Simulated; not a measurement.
Reflectivity of NbC (Fm-3m) at normal incidence (PBE, independent particles, with spin-orbit coupling, line width 0.1 eV (Gaussian), carrier damping 0.03 eV):

```json
{"E (eV)": "1.00", "R (%)": "94.0"}
{"E (eV)": "1.25", "R (%)": "87.0"}
{"E (eV)": "1.50", "R (%)": "69.5"}
{"E (eV)": "1.75", "R (%)": "51.1"}
{"E (eV)": "2.00", "R (%)": "41.6"}
{"E (eV)": "2.25", "R (%)": "41.0"}
{"E (eV)": "2.50", "R (%)": "34.9"}
{"E (eV)": "2.75", "R (%)": "34.6"}
{"E (eV)": "3.00", "R (%)": "36.4"}
{"E (eV)": "3.25", "R (%)": "42.0"}
{"E (eV)": "3.50", "R (%)": "49.8"}
{"E (eV)": "3.75", "R (%)": "48.3"}
{"E (eV)": "4.00", "R (%)": "42.6"}
{"E (eV)": "4.25", "R (%)": "46.9"}
{"E (eV)": "4.50", "R (%)": "48.9"}
{"E (eV)": "4.75", "R (%)": "49.3"}
{"E (eV)": "5.00", "R (%)": "47.8"}
```

**Question.** What colour would a polished face show in daylight?

**Answer.** Faintly yellow: CIE x = 0.330, y = 0.343, luminous reflectivity 40 % under D65, from the mean over the axes.

What the underlying runs cost (NbC, 2 atoms, cutoff 420 eV), all on 4 threads of Intel Xeon Platinum 8488C (Sapphire Rapids), shared host:

| run | level | k-mesh | dense mesh | wall time |
| --- | --- | --- | --- | --- |
| SCF and bands | PBE | 9×9×9 | – | 5.6 s |
| SCF and optical response | PBE, spin-orbit | 11×11×11 | 14×14×14 | 42 s |

[Logs are printed without paths, hosts, clocks, repeated set-up lines and the standing remarks that a program may print on its own settings, such as how far it seeks lower states.]
